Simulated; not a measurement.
**Carriers in BiTeI**

Aim: where do the bands of BiTeI have their extrema, how heavy are electrons and holes, and what Seebeck coefficient follows?

Program: an electronic-structure code. Level of theory: DFT LDA, scalar-relativistic, plane waves, norm-conserving pseudopotentials. Results are calculated unless marked as measured.

## (1) The structure

Symmetry: P3m1, No. 156, trigonal system. The conventional cell has a = 4.396 Å, b = 4.396 Å, c = 7.223 Å, α = 90.00°, β = 90.00°, γ = 120.00°. Nearest to Bi lie 3 Te at 3.05 Å and 3 I at 3.29 Å. Nearest to Te lie 3 Bi at 3.05 Å. Nearest to I lie 3 Bi at 3.29 Å. Farther neighbours and most contacts between anions are not listed.

## (2) A first look on a coarse mesh

A cheap first run: it tells metal from semiconductor and sets the mesh and the occupations of what follows.

File input.yaml:

```yaml
crystal:
  lattice:
    - [4.395687, 0.0, 0.0]
    - [-2.197844, 3.806777, 0.0]
    - [0.0, 0.0, 7.222718]
  atoms:
    - { symbol: Bi, position: [0.0, 0.0, 0.921335] }
    - { symbol: Te, position: [0.666667, 0.333333, 0.686879] }
    - { symbol: I, position: [0.333333, 0.666667, 0.211086] }
kpoints:
  mp_grid: { grid: [6, 6, 4] }
hamiltonian:
  xc: lda
  pseudopotentials: { kind: nc }
scf:
  occupations: { method: gaussian, width: 0.05 }
output:
  forces: true
  stress: true
  eigenvalues: true
```

Started as:

```console
$ dft run input.yaml --threads 4 --pin off --max-ram 9216MiB --backend cpu --events-out ev --progress --plain --runs-dir out
```

Numbers of over 12 decimals in the logs are rounded to 6 here.

Log:

```text
Warning: the atoms were moved onto the symmetric positions of the space group found under crystal.symmetry.tolerance 1.0e-5 (fractional; no operation is sought that the atoms, as they stand in a round, miss by more than twice it, and no atom is moved by as much as it), and the run uses the moved positions. Before a round's move an operation carried an atom to 4.40e-6 Å from where it should land, the largest such dist [...]
Engine: dft, aarch64-unknown-linux-gnu
Pseudopotentials: kind: nc
Pseudopotential: Bi, nc, valence charge 15, recommended cutoff 952.398519 eV (normal), Bi.nc.paw (PseudoDojo's, or run here from an input of PseudoDojo's)
Pseudopotential: Te, nc, valence charge 16, recommended cutoff 1120 eV (normal), Te.nc.paw (PseudoDojo's, or run here from an input of PseudoDojo's)
Pseudopotential: I, nc, valence charge 7, recommended cutoff 952.398519 eV (normal), I.nc.paw (PseudoDojo's, or run here from an input of PseudoDojo's)
Functional definition: SPW92
  exchange = slater_x
  correlation = pw_c
Crystal: 3 atoms, lattice volume = 120.861 Å³
Basis set: ecut = 1120 eV, 10221 PW (Γ)
Bands: 23, of which v1, the nominal top of the filled ones, is band 19 counted from 1 (18 counted from 0)
Symmetry: 6 space group operations
Space group: P3m1 (ITA 156), of the structure as read, at distance tolerance 4.9e-5 Å
k-points: 24 of 144 (time reversal used)
Non-local potential: Bi, projectors of the file, l = 0: 2, l = 1: 2, l = 2: 2, l = 3: 2
Non-local potential: Te, projectors of the file, l = 0: 3, l = 1: 2, l = 2: 2, l = 3: 2
Non-local potential: I, projectors of the file, l = 0: 2, l = 1: 2, l = 2: 2, l = 3: 2
Initial density: superposition of atomic densities (chi_scale 0.1, normalization cell, long waves kept (reshape's long-wave potential 0.14 eV rms))
Initial wavefunctions: pseudopotential atomic-orbital guess
Functional: x = slater, c = lda
SCF iter   1: F=—  HF=-5423.306329 eV  |F-HF|=—  |Δ(HF+E_count)|=         —  Δρ=2.27e-2  dr2=2.78e0  ethr=3.10e-3  ⟨swp⟩=6.6  Hψ=2658  notcnv=0
preconditioner: auto → Resta (q_TF=auto, 2.250 Å⁻¹)  ε∞=4.1  [insulator: Δε(μ)=1.399 eV  Ē_g=8.088 eV  σ=0.050 eV  W_gap=1.00  n_scr=22 (ndim 8)  ℏωp=14.3 eV  f_vac=0.039  D(μ)=0.00/eV (n_scr^D=0)  ε∞_Penn≈4.1]
SCF iter   2: F=—  HF=-5422.787125 eV  |F-HF|=—  |Δ(HF+E_count)|=   5.19e-1  Δρ=8.44e-3  dr2=9.21e-2  ethr=3.10e-3  ⟨swp⟩=3.1  Hψ=977  notcnv=0
SCF iter   3: F=—  HF=-5422.769744 eV  |F-HF|=—  |Δ(HF+E_count)|=   1.74e-2  Δρ=4.14e-3  dr2=2.21e-2  ethr=2.42e-4  ⟨swp⟩=2.4  Hψ=809  notcnv=0
SCF iter   4: F=—  HF=-5422.765756 eV  |F-HF|=—  |Δ(HF+E_count)|=   3.99e-3  Δρ=6.04e-4  dr2=4.68e-4  ethr=5.81e-5  ⟨swp⟩=2.0  Hψ=677  notcnv=0
SCF iter   5: F=—  HF=-5422.765833 eV  |F-HF|=—  |Δ(HF+E_count)|=   7.62e-5  Δρ=1.64e-4  dr2=4.42e-5  ethr=1.23e-6  ⟨swp⟩=2.4  Hψ=893  notcnv=0
SCF iter   6: F=—  HF=-5422.765952 eV  |F-HF|=—  |Δ(HF+E_count)|=   1.19e-4  Δρ=5.17e-5  dr2=9.66e-6  ethr=1.16e-7  ⟨swp⟩=2.0  Hψ=850  notcnv=0
SCF iter   7: F=—  HF=-5422.765950 eV  |F-HF|=—  |Δ(HF+E_count)|=   1.10e-6  Δρ=2.18e-5  dr2=5.07e-7  ethr=2.54e-8  ⟨swp⟩=2.0  Hψ=661  notcnv=0
SCF iter   8: F=-5422.765951 eV  HF=-5422.765951 eV  |F-HF|=9.22e-9  |Δ(HF+E_count)|=   1.46e-7  Δρ=5.88e-6  dr2=4.30e-8  ethr=2.63e-10  ⟨swp⟩=8.6  Hψ=3235  notcnv=0
SCF 1 converged in 8 iterations: F = -5422.765951 eV  dr2 = 4.30e-8
SCF converged after 8 iterations
Free energy (F): -5422.765951 eV
Harris-Foulkes:  -5422.765951 eV  (|F-HF|=9.22e-9)
Internal energy: -5422.765951 eV  (E = F + TS)
E sigma→0 (E₀):  -5422.765951 eV
Fermi energy:    5.888377 eV
--- Per-component energies (eV) ---
  E_band       = -467.760517
  E_kinetic    = 2691.306050
  E_local      = -4597.785298  (includes V_loc(G=0)·N_el)
  E_nonlocal   = -1145.194137
  E_hartree    = 1709.108907
  E_xc         = -1340.629480
  E_vxc        = -834.303938  (∫ρ·V_xc dr)
  E_ewald      = -2739.571993
  E_smearing   = -0.000000  (= −TS)
  E_closure    = 0.000000  (closes the sum)
  Σ components = -5422.765951   (vs F -5422.765951, Δ=0.00e0)
--- Forces (eV/Å), atoms counted from 1 ---
  atom   1  Bi     0.00000000     0.00000000     0.00569485
  atom   2  Te     0.00000000    -0.00000000     0.19609351
  atom   3  I     -0.00000000     0.00000000    -0.20175681
  max |Σ_I F_I| component: 3.15e-5 eV/Å
--- Stress (GPa, compression-positive) ---
       -2.233170      -0.000000      -0.000000
        0.000000      -2.233170       0.000000
       -0.000000       0.000000      -2.370796
  P = ⅓ Tr σ = -2.2790 GPa (-22.790 kbar)
--- Band table (eV; the first three rows and the last of 24) ---
  k-point 0: bands = [... 15 lower, 4.1642, 4.6376, 4.6807, 4.6807, 6.8407, 7.4427, 7.4427, 11.0843]
  k-point 1: bands = [... 15 lower, 4.1310, 4.7466, 4.7466, 4.9620, 6.6747, 7.3598, 7.3598, 11.2690]
  k-point 2: bands = [... 15 lower, 4.1031, 4.8090, 4.8090, 5.2388, 6.4879, 7.2772, 7.2772, 11.0908]
  k-point 23: bands = [... 15 lower, 2.0414, 4.3537, 4.5527, 4.8806, 7.4899, 7.9496, 8.4092, 11.9683]
```

Run time: 5.5 s. Hardware: 4 threads of Arm Neoverse V1, shared host; peak memory 0.64 GiB.

This step gave:

```
free energy                         : -5422.7660 eV
pressure                            : -2.279 GPa
energy per atom                     : -1807.5887 eV
volume per atom                     : 40.29 Å³
VBM k                               : 0, 0.1667, -0.25
CBM k                               : 0, 0, -0.5
gap on the ground-state mesh        : 1.203 eV
direct gap on the ground-state mesh : 1.249 eV
```

Force by atom:

```csv
atom,x (eV/Å),y (eV/Å),z (eV/Å),size
Bi1,0.000,0.000,0.006,0.006
Te2,0.000,0.000,0.196,0.196
I3,0.000,0.000,-0.202,0.202
```

The cell starts stretched (-2.3 GPa), and the mesh shows a gap of 1.20 eV.

## (3) Run at the given cell

The cell keeps its given size, so that the results do not carry the functional's error in volume. The ions relax in it.

input.yaml, the sections that differ from step 2:

```yaml
kpoints:
  mp_grid: { grid: [9, 9, 4] }
scf:
  occupations: { method: gaussian, width: 0.02 }
output:
  forces: true
  stress: true
  eigenvalues: true
  populations: true
relax:
  adjacent_minimum: "off"
  f_tol: 0.001
  max_steps: 60
# crystal, hamiltonian: as in step 2
```

Log:

```text
[...]
Warning: output.stress: scf.convergence.dr2_threshold = 1e-9 eV (the default of a walk held to its f_tol) is looser than the 3e-10 eV advised for a printed stress (1e-10 eV for each atom of the cell: 3). What an SCF threshold leaves in a stress goes as its square root, and in the free energy as the threshold itself, and one threshold admits the most on a small cell: [figures from the program's tests cut] Every solve  [...]
[...]
Crystal: 3 atoms, lattice volume = 120.861 Å³
Basis set: ecut = 1120 eV, 10221 PW (Γ)
Bands: 23, of which v1, the nominal top of the filled ones, is band 19 counted from 1 (18 counted from 0)
Symmetry: 6 space group operations
[...]
k-points: 43 of 324 (time reversal used)
[...]
SCF iter   1: F=—  HF=-5423.311276 eV  |F-HF|=—  |Δ(HF+E_count)|=         —  Δρ=2.27e-2  dr2=2.80e0  ethr=3.10e-3  ⟨swp⟩=7.0  Hψ=4870  notcnv=0
[...]
SCF iter   8: F=-5422.768527 eV  HF=-5422.768527 eV  |F-HF|=1.14e-8  |Δ(HF+E_count)|=   1.47e-7  Δρ=5.49e-6  dr2=3.88e-8  ethr=2.63e-10  ⟨swp⟩=8.0  Hψ=5590  notcnv=0
SCF 1 converged in 8 iterations: F = -5422.768527 eV  dr2 = 3.88e-8
relax step   1: F+E_penalty+E_count = -5422.76852739 eV  Δ(F+E_penalty+E_count) = +0.000e0 eV  max|allowed force component| = 2.141e-1 eV/Å  Δτ_max = 0.0000 Å  (8 SCF iters, dr2 threshold 1.00e-7 eV, accepted)
[...]
iter 1 solved again at ethr=8.20e-6 eV; its pass at ethr=3.10e-3 eV (dr2=3.11e-3 eV) is discarded
[...]
SCF iter   5: F=-5422.774923 eV  HF=-5422.774923 eV  |F-HF|=1.02e-7  |Δ(HF+E_count)|=   2.62e-7  Δρ=1.98e-5  dr2=6.62e-7  ethr=7.54e-9  ⟨swp⟩=7.4  Hψ=4963  notcnv=0
SCF 2 converged in 5 iterations: F = -5422.774923 eV  dr2 = 6.62e-7
relax step   2: F+E_penalty+E_count = -5422.77492252 eV  Δ(F+E_penalty+E_count) = -6.395e-3 eV  max|allowed force component| = 2.203e-1 eV/Å  Δτ_max = 0.0660 Å  (5 SCF iters, dr2 threshold 2.86e-6 eV, accepted)
SCF iter   1: F=—  HF=-5422.779081 eV  |F-HF|=—  |Δ(HF+E_count)|=         —  Δρ=5.33e-4  dr2=1.00e-3  ethr=8.45e-6  ⟨swp⟩=5.7  Hψ=3413  notcnv=0
[...]
SCF iter   4: F=-5422.778916 eV  HF=-5422.778917 eV  |F-HF|=2.92e-7  |Δ(HF+E_count)|=   8.95e-6  Δρ=3.36e-5  dr2=1.66e-6  ethr=7.98e-9  ⟨swp⟩=6.1  Hψ=5780  notcnv=0
SCF 3 converged in 4 iterations: F = -5422.778916 eV  dr2 = 1.66e-6
relax step   3: F+E_penalty+E_count = -5422.77891630 eV  Δ(F+E_penalty+E_count) = -3.994e-3 eV  max|allowed force component| = 1.937e-2 eV/Å  Δτ_max = 0.0238 Å  (4 SCF iters, dr2 threshold 3.03e-6 eV, accepted)
[...]
relax step   4: F+E_penalty+E_count = -5422.77895263 eV  Δ(F+E_penalty+E_count) = -3.633e-5 eV  max|allowed force component| = 3.580e-4 eV/Å  Δτ_max = 0.0026 Å  (5 SCF iters, dr2 threshold 2.34e-8 eV, accepted)
[...]
SCF iter   3: F=-5422.778953 eV  HF=-5422.778953 eV  |F-HF|=2.73e-12  |Δ(HF+E_count)|=  9.89e-10  Δρ=1.86e-7  dr2=8.47e-11  ethr=2.63e-12  ⟨swp⟩=4.9  Hψ=3281  notcnv=0
SCF 5 converged in 3 iterations: F = -5422.778953 eV  dr2 = 8.47e-11
relax step   5: F+E_penalty+E_count = -5422.77895263 eV  Δ(F+E_penalty+E_count) = -3.956e-10 eV  max|allowed force component| = 3.691e-4 eV/Å  Δτ_max = 0.0000 Å  (3 SCF iters, accepted)
SCF converged after 3 iterations
Free energy (F): -5422.778953 eV
[...]
Internal energy: -5422.778953 eV  (E = F + TS)
E sigma→0 (E₀):  -5422.778953 eV
Fermi energy:    5.867393 eV
[...]
--- Forces (eV/Å), atoms counted from 1 ---
  atom   1  Bi    -0.00000000     0.00000000     0.00028660
  atom   2  Te     0.00000000    -0.00000000     0.00008118
  atom   3  I     -0.00000000     0.00000000    -0.00036973
  max |Σ_I F_I| component: 1.95e-6 eV/Å
--- Stress (GPa, compression-positive) ---
       -1.652018      -0.000000      -0.000000
        0.000000      -1.652018       0.000000
       -0.000000       0.000000      -1.246525
  P = ⅓ Tr σ = -1.5169 GPa (-15.169 kbar)
--- Band table (eV; the first three rows and the last of 43) ---
  k-point 0: bands = [... 15 lower, 4.0391, 4.6493, 4.6493, 4.6884, 6.7473, 7.4635, 7.4635, 11.0423]
  k-point 1: bands = [... 15 lower, 4.0153, 4.7017, 4.7017, 4.9511, 6.6032, 7.3878, 7.3878, 11.3115]
  k-point 2: bands = [... 15 lower, 3.9944, 4.7527, 4.7527, 5.1770, 6.4475, 7.3125, 7.3125, 11.1907]
  k-point 42: bands = [... 15 lower, 1.9791, 4.3242, 4.5511, 4.9164, 7.6725, 8.0890, 8.5527, 11.9331]
--- Relaxed structure (5 steps of the walk, 5 accepted, 0 SCFs on fresh bases) ---
  F+E_penalty+E_count = -5422.77895263 eV   max|allowed force component| = 3.691e-4 eV/Å
  atoms:
    - { symbol: Bi, position: [5.13512217281218e-19, 0, 0.923024] }
    - { symbol: Te, position: [0.666667, 0.333333, 0.692831] }
    - { symbol: I, position: [0.333333, 0.666667, 0.203445] }
--- Löwdin populations: 3 sites ---
  site symbol       q [e]
     0     Bi     14.5788
     1     Te     16.1338
     2      I      7.1887
  spilling = 0.002596 (of n_electrons = 38.000000)
```

Run time: 50 s. Hardware: 4 threads; peak memory 0.84 GiB.

Relaxation path:

```csv
step,energy less that of the first step (eV),largest force component (eV/Å)
1,0.0000,0.2141
2,-0.0064,0.2203
3,-0.0104,0.0194
4,-0.0104,0.0004
5,-0.0104,0.0004
```

Forces are held to the 6 operations that the run works with; a distortion that breaks them can't arise in this run.

The atoms that moved most (Å):

```csv
atom,dx,dy,dz,length
I3,0.000,0.000,-0.055,0.055
Te2,0.000,0.000,0.043,0.043
Bi1,0.000,0.000,0.012,0.012
```

The relaxed structure:

```xyz
3
Lattice="4.3957 0.0000 0.0000 -2.1978 3.8068 0.0000 0.0000 0.0000 7.2227" Properties=species:S:1:pos:R:3 pbc="T T T"
Bi    0.0000    0.0000    6.6667
Te    2.1978    1.2689    5.0041
I     0.0000    2.5379    1.4694
```

Numbers from this step:

- free energy: -5422.7790 eV
- pressure: -1.517 GPa
- energy per atom: -1807.5930 eV
- VBM k: 0, 0.1111, -0.5
- gap on the ground-state mesh: 1.161 eV
- direct gap on the ground-state mesh: 1.270 eV

The relaxation ends 3.5 meV an atom lower, with a largest force component of 3.7e-4 eV/Å.

## (4) Band mesh and path

A mesh of 12×12×6 points at fixed density shows where the extrema lie and feeds the interpolation.

File input.yaml:

```yaml
crystal:
  lattice:
    - [4.3956872257, 2.887e-07, 0.0]
    - [-2.1978438628, 3.8067766602, 0.0]
    - [0.0, 0.0, 7.222718]
  atoms:
    - { symbol: Bi, position: [0.0, 0.0, 0.9230239545] }
    - { symbol: Te, position: [0.6666666667, 0.3333333333, 0.6928309954] }
    - { symbol: I, position: [0.3333333333, 0.6666666667, 0.2034450502] }
kpoints:
  mp_grid: { grid: [9, 9, 4] }
  band_path:
    path:
      - [[0.0, 0.0, 0.0], [0.5, 0.0, 0.0], [0.33333333, 0.33333333, 0.0], [0.0, 0.0, 0.0], [0.0, 0.0, 0.5], [0.5, 0.0, 0.5], [0.33333333, 0.33333333, 0.5], [0.0, 0.0, 0.5]]
      - [[0.5, 0.0, 0.5], [0.5, 0.0, 0.0]]
      - [[0.33333333, 0.33333333, 0.5], [0.33333333, 0.33333333, 0.0]]
    npoints: 8
hamiltonian:
  xc: lda
  pseudopotentials: { kind: nc }
scf:
  occupations: { method: gaussian, width: 0.01 }
  n_extra_bands: 9
output:
  eigenvalues: true
  boltztrap: { nscf_kmesh: [12, 12, 6] }
checkpoint:
  read: start.run
  write: ck
  compress: false
  write_wavefunctions: false
  write_every: 100000
```

Log:

```text
[...]
Crystal: 3 atoms, lattice volume = 120.861 Å³
Basis set: ecut = 1120 eV, 10221 PW (Γ)
Bands: 28, of which v1, the nominal top of the filled ones, is band 19 counted from 1 (18 counted from 0)
Symmetry: 6 space group operations
[...]
k-points: 43 of 324 (time reversal used)
[...]
SCF iter   1: F=—  HF=-5422.778850 eV  |F-HF|=—  |Δ(HF+E_count)|=         —  Δρ=9.98e-7  dr2=7.55e-10  ethr=6.68e-7  ⟨swp⟩=4.5  Hψ=10242  notcnv=0
eigensolver tolerance schedule: the retry pair's looser diagonalisation over-reported the residual by 335975.55 of it (diagonalisation noise at an unbounded share of the residual, at the tolerance the schedule requests for it); recorded, not acted on — ethr = c·dr2/N_el stays at c = 1.0e-1
[...]
SCF iter   2: F=—  HF=-5422.778953 eV  |F-HF|=—  |Δ(HF+E_count)|=   1.03e-4  Δρ=6.14e-7  dr2=3.65e-10  ethr=1.99e-12  ⟨swp⟩=8.3  Hψ=6303  notcnv=0
SCF iter   3: F=-5422.778953 eV  HF=-5422.778953 eV  |F-HF|=5.09e-11  |Δ(HF+E_count)|=  7.46e-11  Δρ=3.64e-7  dr2=1.03e-10  ethr=1.00e-12  ⟨swp⟩=1.0  Hψ=2965  notcnv=0
SCF 1 converged in 3 iterations: F = -5422.778953 eV  dr2 = 1.03e-10
NSCF: frozen V_eff on 75 k-points
[...]
SCF converged after 3 iterations
Free energy (F): -5422.778953 eV
[...]
Internal energy: -5422.778953 eV  (E = F + TS)
E sigma→0 (E₀):  -5422.778953 eV
Fermi energy:    5.867162 eV
[...]
--- Band table (eV; the first three rows and the last of 43) ---
  k-point 0: bands = [... 15 lower, 4.0391, 4.6493, 4.6493, 4.6884, 6.7473, 7.4635, 7.4635, 11.0423, ... 5 higher]
  k-point 1: bands = [... 15 lower, 4.0153, 4.7017, 4.7017, 4.9511, 6.6032, 7.3878, 7.3878, 11.3115, ... 5 higher]
  k-point 2: bands = [... 15 lower, 3.9943, 4.7527, 4.7527, 5.1770, 6.4475, 7.3125, 7.3125, 11.1907, ... 5 higher]
  k-point 42: bands = [... 15 lower, 1.9791, 4.3242, 4.5511, 4.9164, 7.6725, 8.0890, 8.5527, 11.9331, ... 5 higher]
```

The job ended after 48 s (4 threads; peak memory 1.1 GiB).

Electronic bands along the path, in eV, zero at the Fermi level of the run; v1 is the highest filled band, c1 the lowest empty one:

```csv
point,v4,v3,v2,v1,c1,c2,c3,c4
Γ,-1.83,-1.22,-1.22,-1.18,0.88,1.60,1.60,5.17
halfway,-2.62,-1.43,-1.18,-0.87,1.23,2.12,2.42,4.68
M,-3.11,-2.34,-1.32,-1.09,1.26,2.34,3.42,3.96
halfway,-3.29,-2.19,-1.97,-1.16,2.19,2.54,3.39,4.53
K,-3.59,-2.28,-2.09,-1.48,2.86,3.17,3.28,5.46
halfway,-2.39,-1.94,-1.26,-0.88,1.84,2.14,2.38,5.01
Γ,-1.83,-1.22,-1.22,-1.18,0.88,1.60,1.60,5.17
halfway,-1.85,-1.17,-1.17,-0.92,0.74,1.52,1.52,5.44
A,-1.87,-1.11,-1.11,-0.69,0.58,1.45,1.45,5.32
halfway,-2.54,-2.04,-1.36,-1.10,1.67,2.27,2.69,4.75
L,-2.98,-1.96,-1.58,-1.54,1.90,2.14,2.74,4.39
halfway,-3.25,-1.63,-1.45,-1.24,2.06,2.25,2.48,4.95
H,-3.89,-1.54,-1.32,-0.95,1.80,2.22,2.69,6.07
halfway,-2.64,-1.83,-1.74,-0.73,1.58,2.55,2.69,4.83
A,-1.87,-1.11,-1.11,-0.69,0.58,1.45,1.45,5.32
jump to L,-2.98,-1.96,-1.58,-1.54,1.90,2.14,2.74,4.39
halfway,-3.06,-2.00,-1.46,-1.45,1.59,2.54,2.74,4.21
M,-3.11,-2.34,-1.32,-1.09,1.26,2.34,3.42,3.96
jump to H,-3.89,-1.54,-1.32,-0.95,1.80,2.22,2.69,6.07
halfway,-3.78,-1.92,-1.70,-1.22,2.32,2.70,2.99,5.69
K,-3.59,-2.28,-2.09,-1.48,2.86,3.17,3.28,5.46
```

The path shows an indirect gap of 1.14 eV (valence top between H and A, conduction bottom at A). The least direct gap is 1.27 eV.

## (5) Locating the extrema

An extremum need not lie on a mesh point. Small steps around each candidate give slope and curvature, and a Newton step moves towards the true extremum.

input.yaml, the sections that differ from step 4:

```yaml
kpoints:
  mp_grid: { grid: [9, 9, 4] }
output:
  eigenvalues: true
  eigenstates:
    kpoints:
      - [0.0, 0.083333333, -0.5]
      - [0.048112522, 0.059277069, -0.5]
      - [3.0e-09, 0.124999998, -0.5]
      - [0.0, 0.083333333, -0.420944516]
      - [0.034020693, 0.095785767, -0.5]
      - [0.034020689, 0.036860205, -0.5]
      - [0.034020691, 0.066322986, -0.444099331]
      - [0.034020691, 0.066322986, -0.555900669]
      - [2.0e-09, 0.112796115, -0.444099331]
      - [2.0e-09, 0.112796115, -0.555900669]
      - [-0.048112522, 0.107389597, -0.5]
      - [-3.0e-09, 0.041666668, -0.5]
      - [0.0, 0.083333333, -0.579055484]
      - [-0.034020693, 0.070880899, -0.5]
      - [-0.034020689, 0.129806462, -0.5]
      - [-0.034020691, 0.100343681, -0.555900669]
      - [-0.034020691, 0.100343681, -0.444099331]
      - [-2.0e-09, 0.053870552, -0.555900669]
      - [-2.0e-09, 0.053870552, -0.444099331]
# crystal, hamiltonian, scf, checkpoint: as in step 4
```

Log:

```text
[...]
Crystal: 3 atoms, lattice volume = 120.861 Å³
Basis set: ecut = 1120 eV, 10221 PW (Γ)
Bands: 28, of which v1, the nominal top of the filled ones, is band 19 counted from 1 (18 counted from 0)
Symmetry: 6 space group operations
[...]
k-points: 43 of 324 (time reversal used)
[...]
SCF iter   3: F=-5422.778953 eV  HF=-5422.778953 eV  |F-HF|=5.09e-11  |Δ(HF+E_count)|=  7.46e-11  Δρ=3.64e-7  dr2=1.03e-10  ethr=1.00e-12  ⟨swp⟩=1.0  Hψ=2965  notcnv=0
SCF 1 converged in 3 iterations: F = -5422.778953 eV  dr2 = 1.03e-10
[...]
SCF converged after 3 iterations
Free energy (F): -5422.778953 eV
[...]
Internal energy: -5422.778953 eV  (E = F + TS)
E sigma→0 (E₀):  -5422.778953 eV
Fermi energy:    5.867162 eV
[...]
--- Band table (eV; the first three rows and the last of 43) ---
  k-point 0: bands = [... 15 lower, 4.0391, 4.6493, 4.6493, 4.6884, 6.7473, 7.4635, 7.4635, 11.0423, ... 5 higher]
  k-point 1: bands = [... 15 lower, 4.0153, 4.7017, 4.7017, 4.9511, 6.6032, 7.3878, 7.3878, 11.3115, ... 5 higher]
  k-point 2: bands = [... 15 lower, 3.9943, 4.7527, 4.7527, 5.1770, 6.4475, 7.3125, 7.3125, 11.1907, ... 5 higher]
  k-point 42: bands = [... 15 lower, 1.9791, 4.3242, 4.5511, 4.9164, 7.6725, 8.0890, 8.5527, 11.9331, ... 5 higher]
```

Elapsed: 17 s, on 4 threads; peak memory 0.81 GiB.

(Part 1 of 2 ends here.)

[Launcher and loader lines and one remark on files are left out of these logs.]

[Logs are printed without paths, hosts, clocks, repeated set-up lines and the standing remarks that a program may print on its own settings, such as how far it seeks lower states.]

[Hosts, paths, dates, database ids (printed as entryN), source tags and the programs' standing remarks are cut or masked in the printed files.]
